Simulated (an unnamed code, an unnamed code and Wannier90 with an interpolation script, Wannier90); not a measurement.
# CaF2 (Fluorite): quasiparticle bands by Wannier interpolation, part 3 of 3

Wanted: quasiparticle gap and band widths of CaF2 (Fluorite) over the whole zone.

unnamed code; LDA, Wannier functions and G0W0, plane waves, PAW. Known limits of the many-body steps: not at the basis limit.

So far. Step 4 (Wannier functions by Wannier90 (Ca:4s F:2p) on 16×16×16): Near the gap the model misses directly solved bands by 1.7 meV r.m.s. and by 28 meV at most in the window tested. This tests the starting bands, not the corrections carried with them. Step 5 (G0W0 at every point of the mesh: 8×8×8 mesh, 187 empty …): The gap on the mesh goes from 6.93 eV to 10.46 eV, a correction of +3.54 eV.

## Step 6: Interpolating the corrections

A script adds the corrections, carried to the Wannier functions and back, to the LDA levels, along the path and on a 18×18×18 mesh.

```
G0W0 gap over the zone     : 10.46 eV
valence top at             : X
conduction bottom at       : Γ
starting gap over the zone : 6.925 eV
least direct G0W0 gap      : 10.75 eV
G0W0 gap on the mesh       : 10.46 eV
valence width, start       : 2.792 eV
valence width, G0W0        : 3.020 eV
gap by a rigid shift       : 10.46 eV
```

Levels solved directly plus the interpolated quasiparticle correction. Limits: finite bands, cutoff and mesh. The quasiparticle bands at the labelled points (eV, zero at the valence-band top of each set):

```
    point  band 9  band 10  band 11  band 12  band 13
        Γ   -2.31    -0.29    -0.29    -0.29    10.46
  halfway   -1.82    -1.26    -0.28    -0.28    13.31
        X   -1.87    -0.38    -0.38     0.00    12.84
  halfway   -1.83    -0.46    -0.41    -0.02    12.92
        U   -1.71    -0.70    -0.49    -0.10    13.10
jump to K   -1.71    -0.70    -0.49    -0.10    13.10
  halfway   -1.50    -1.34    -0.91    -0.25    13.42
        Γ   -2.31    -0.29    -0.29    -0.29    10.46
  halfway   -1.87    -0.92    -0.58    -0.58    13.20
        L   -1.46    -1.42    -0.96    -0.96    14.22
  halfway   -1.42    -1.10    -0.56    -0.48    13.46
        W   -1.18    -1.18    -0.29    -0.10    13.17
  halfway   -1.68    -0.63    -0.34    -0.04    12.99
        X   -1.87    -0.38    -0.38     0.00    12.84
```

The same for LDA:

```
point  band 9  band 10  band 11  band 12  band 13
    Γ   -2.16    -0.26    -0.26    -0.26     6.93
    X   -1.68    -0.37    -0.37     0.00     7.88
    U   -1.54    -0.66    -0.45    -0.10     8.15
    K   -1.54    -0.66    -0.45    -0.10     8.15
    Γ   -2.16    -0.26    -0.26    -0.26     6.93
    L   -1.33    -1.27    -0.85    -0.85     9.27
    W   -1.06    -1.06    -0.29    -0.09     8.22
    X   -1.68    -0.37    -0.37     0.00     7.88
```

The first set of quasiparticle bands as a text plot (rows in eV):

```
   13.9 |                                    +++++++++
   13.1 |    +++++++++++++++++++++          +         +++++++++++
   12.4 |                                  +
   11.7 |   +                     ++
   11.0 |  +                        +    ++
   10.3 |++                          ++++
    9.6 |
    8.8 |
    8.1 |
    7.4 |
    6.7 |
    6.0 |
    5.2 |
    4.5 |
    3.8 |
    3.1 |
    2.4 |
    1.6 |
    0.9 |
    0.2 |           *******                              ********
   -0.5 |**************************************    **************
   -1.2 |   *****          *******          *****************
   -1.9 | ****************************  ****************    *****
   -2.7 |**      **************      ***                *********
         Γ           X  U|K            Γ         L        W     X
```

Minima of the lowest conduction band, from levels solved directly at the displaced points, plus the interpolated correction; masses are left empty at degenerate points, on flat bands and where the interpolated correction rules the curvature; G0W0 masses are rough. Conduction valleys, by row:

```
point  k (reciprocal lattice)  valleys in the zone  G0W0 level above the valence top (eV)  LDA level above the valence top (eV)  G0W0 principal masses (m_e)  LDA principal masses (m_e)
    Γ       0.000 0.000 0.000                    1                                  10.46                                 6.925                            -           0.544 0.544 0.544
```

Second differences of levels solved directly at the displaced points, plus the interpolated correction, at the quasiparticle band edges; no spin-orbit coupling; left empty where the band is flat or the interpolated correction rules the curvature. Effective masses, by row:

```
carrier  point  Cartesian direction  band  LDA mass (m_e)  G0W0 mass (m_e)
   hole      X                  100    12           7.194            6.926
   hole      X                  010    12           0.778            0.715
   hole      X                  001    12           7.194            6.926
   hole      X                  110    12           1.405            1.295
   hole      X                  111    12           1.922            1.779
```

Corrections by starting level (eV, on the run's own energy scale, so only their differences matter):

```
start  correction
-2.79       −2.23
-2.16       −2.15
-2.02       −2.17
-1.89       −2.14
-1.73       −2.19
-1.59       −2.13
-1.35       −2.15
-1.11       −2.12
-0.81       −2.09
-0.58       −2.05
-0.43       −2.02
-0.33       −2.04
-0.25       −2.03
-0.09       −2.02
 6.92       +1.53
 8.32       +2.59
 9.14       +2.21
```

## Step 7: HSE06 bands, for comparison

This step: DFT, HSE06, plane waves, PAW.

input.yaml

```yaml
crystal:
  lattice:
    - [0.0, 2.731, 2.731]
    - [2.731, 0.0, 2.731]
    - [2.731, 2.731, 0.0]
  atoms:
    - { symbol: Ca, position: [0.0, 0.0, 0.0] }
    - { symbol: F, position: [0.25, 0.25, 0.25] }
    - { symbol: F, position: [0.75, 0.75, 0.75] }
kpoints:
  mp_grid: { grid: [6, 6, 6] }
  band_path:
    path:
      - [[0.0, 0.0, 0.0], [0.5, 0.0, 0.5], [0.625, 0.25, 0.625]]
      - [[0.375, 0.375, 0.75], [0.0, 0.0, 0.0], [0.5, 0.5, 0.5], [0.5, 0.25, 0.75], [0.5, 0.0, 0.5]]
    npoints: 10
hamiltonian:
  xc: hse06
scf:
  occupations: { method: fixed }
  n_extra_bands: 5
output:
  eigenvalues: true
```

Run with:

```console
dft run input.yaml --threads 12 --pin off --max-ram 22118MiB --backend cpu --events-out ev --progress --plain --runs-dir out
```

Numbers of over 12 decimals in the logs are rounded to 6 here.

Output:

```text
[...]
davidson cushion auto → on  (no smearing: the cushion is to keep the highest requested band from converging to the state above it; pin scf.eigensolver.cushion to override)
Crystal: 3 atoms, lattice volume = 40.738 Å³
Basis set: ecut = 420 eV, 821 PW (Γ)
Bands: 17, of which v1, the nominal top of the filled ones, is band 12 counted from 1 (11 counted from 0)
Symmetry: 48 space group operations
[...]
k-points: 16 of 216
[...]
SCF iter   1: F=—  HF=-3439.803792 eV  |F-HF|=—  |Δ(HF+E_count)|=         —  Δρ=5.89e-4  dr2=4.89e-5  ethr=1.77e-3  ⟨swp⟩=2.0  Hψ=2008  notcnv=0
[...]
SCF iter   2: F=-3439.804117 eV  HF=-3439.804032 eV  |F-HF|=8.49e-5  |Δ(HF+E_count)|=   2.40e-4  Δρ=2.61e-4  dr2=4.83e-6  ethr=2.01e-8  ⟨swp⟩=2.0  Hψ=1578  notcnv=0
SCF 1 stopped early in 2 iterations: F = -3439.804117 eV  dr2 = 4.83e-6
[...]
Exchange kernel: α = 0.2500, screened, ω = 0.2079 Å⁻¹, Wigner–Seitz truncation, v(0) = 1046.4420 eV·Å³, q-mesh 6×6×6, nearest image of the exchange supercell L = 23.17 Å, pair-density grid 18×18×18, without the augmentation charges, whose exchange is taken in its separable form by FFT convolution over the k-point mesh (sized by the pseudopotential files, 24×24×24 at the most), smooth part of the exact exchange by density-matrix convolution
Frozen-core exchange: fock
SCF iter   1: F=—  HF=-3440.381194 eV  |F-HF|=—  |Δ(HF+E_count)|=         —  Δρ=9.90e-3  dr2=4.98e-2  ethr=2.01e-7  ⟨swp⟩=7.8  Hψ=1550  notcnv=0
[...]
SCF iter   7: F=-3440.370518 eV  HF=-3440.370518 eV  |F-HF|=3.26e-9  |Δ(HF+E_count)|=   3.15e-5  Δρ=7.35e-6  dr2=4.43e-7  ethr=9.78e-10  ⟨swp⟩=5.0  Hψ=1146  notcnv=0
SCF 2 stopped early in 7 iterations: F = -3440.370518 eV  dr2 = 4.43e-7
[...]
hybrid outer 1: dexx = +8.124e-3 eV, tail = 1.17e-5 eV
[...]
Frozen-core exchange: fock
SCF iter   1: F=—  HF=-3440.370657 eV  |F-HF|=—  |Δ(HF+E_count)|=         —  Δρ=7.09e-5  dr2=1.36e-6  ethr=2.43e-7  ⟨swp⟩=3.2  Hψ=753  notcnv=0
[...]
SCF iter   2: F=-3440.370657 eV  HF=-3440.370657 eV  |F-HF|=6.49e-9  |Δ(HF+E_count)|=   3.96e-7  Δρ=2.03e-5  dr2=5.10e-8  ethr=1.70e-10  ⟨swp⟩=3.0  Hψ=1409  notcnv=0
SCF 3 converged in 2 iterations: F = -3440.370657 eV  dr2 = 5.10e-8
hybrid outer 2: dexx = +1.865e-7 eV, tail = 1.22e-7 eV, Δε = 8.70e-4 eV (about 9.58e-5 eV left of the loop's levels)
[...]
hybrid SCF converged: 2 outer / 9 inner (+2 warm-up), last move |dexx| = 1.87e-7 eV, tail = 1.22e-7 eV
Stability not checked: this state was not tested for a lower state beside it, because the functional holds exact exchange (a hybrid, or Hartree-Fock), whose exchange loop this test does not read (fock_operator; see scf.lower_state_search)
Free energy (F): -3440.370657 eV
Frozen-core exchange: fock
[...]
Internal energy: -3440.370657 eV  (E = F + TS)
E sigma→0 (E₀):  -3440.370657 eV
Fermi energy:    1.715251 eV
[...]
--- Band table (eV; the first three rows and the last of 16) ---
  k-point 0: bands = [... 8 lower, -0.4741, 1.4483, 1.4483, 1.4483, 11.0849, 13.5219, 13.5219, 15.7889, ... 1 higher]
  k-point 1: bands = [... 8 lower, -0.2505, 1.1511, 1.3219, 1.3219, 11.7685, 13.5757, 13.5757, 15.5241, ... 1 higher]
  k-point 2: bands = [... 8 lower, 0.1813, 0.6437, 1.0317, 1.0317, 13.1017, 13.6876, 13.6876, 15.1737, ... 1 higher]
  k-point 15: bands = [... 8 lower, 0.2927, 0.9781, 1.4128, 1.6507, 12.4198, 14.0912, 14.2933, 14.7027, ... 1 higher]
```

The job ended after 46 s (12 threads of Arm Neoverse V2, shared host; peak memory 1.1 GiB).

This step gave:

| Quantity | Value |
| --- | --- |
| filled bands | 12 |
| gap | 9.370 eV |
| valence top at | X |
| conduction bottom at | Γ |
| least direct gap | 9.637 eV |

The gap stands +2.44 eV against LDA.

## Step 8: Results

| Property | Result |
| --- | --- |
| LDA gap | 6.92 eV |
| G0W0 gap over the zone | 10.46 eV, indirect |
| least direct G0W0 gap, in the model | 10.75 eV |
| GW settings | 8×8×8 mesh, 187 empty bands, screening to 160 eV |
| known limits | not at the basis limit |

In words: The Wannier model follows the LDA bands to 2 meV r.m.s. near the gap. The G0W0 gap over the zone is 10.46 eV, indirect, from X to Γ; on the mesh alone it is 10.46 eV, nearly the same. The valence width in the model goes from 2.79 eV to 3.02 eV. HSE06 gives a gap of 9.37 eV on the same path. Bands and cutoff are finite, so the gap is not at the basis limit. The miss can reach some tenths of an eV and take either sign; the mesh is an error of its own. Above the frozen window of the model the interpolated levels need not meet the computed ones, even at points of the mesh.

[Paths, hosts, dates, memory and timing lines, banners, echoed tables and standing remarks are left out of the program output.]

[Logs are printed without paths, hosts, clocks, repeated set-up lines and the standing remarks that a program may print on its own settings, such as how far it seeks lower states.]

[Runs of the session that timed out or met a known fault of the program may be left out.]

[Hosts, paths, dates, database ids (printed as entryN), source tags and the programs' standing remarks are cut or masked in the printed files.]
